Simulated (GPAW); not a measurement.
Entries from a set of simulations; values are calculated unless marked as measured.

How KI absorbs and reflects light. It takes space group Fm-3m (No. 225, cubic). Conventional cell: a = 7.066 Å, b = 7.066 Å, c = 7.066 Å, α = 90.00°, β = 90.00°, γ = 90.00°. I has 6 K at 3.53 Å nearest. Nearest to K lie 6 I at 3.53 Å. Farther neighbours and most contacts between anions are not listed. The calculation used DFT, PBE, plane-wave PAW (GPAW data sets), scalar-relativistic, RPA, optical limit (and 1 further level or step) in GPAW 26.7.0, with response mesh 9×9×9, line width 0.15 eV, local field cutoff 50 eV, cutoff 500 eV, RPA kernel in one of its runs. The electronic dielectric constant ε∞, mean over x, y and z (by symmetry where fewer were run) (RPA) is 2.61 and the main peak of Im epsilon, first axis is 6.31 eV. It took 2 runs, 1.8 min in all on 1 thread of Arm Neoverse V2, shared host (the runs of this entry). At this level (PBE, RPA) KI has ε∞ = 2.61 and n = 1.62 at 1550 nm, and Im ε peaks at 6.3 eV. On the mesh the gap is 3.98 eV and the least direct gap 3.98 eV. Excitons and phonon-assisted transitions are missing; PBE gaps are as a rule too small, which pulls the onset down and ε∞ up. Distinct maxima of Im ε, read by a parabola through the highest points, lie at 5.05 eV (1.2), 6.31 eV (3.7), 7.98 eV (2.7) and 9.50 eV (2.8). Spin-orbit coupling is left out although heavy atoms are present.

[Hosts, paths, dates, database ids (printed as entryN), source tags and the programs' standing remarks are cut or masked in the printed files.]
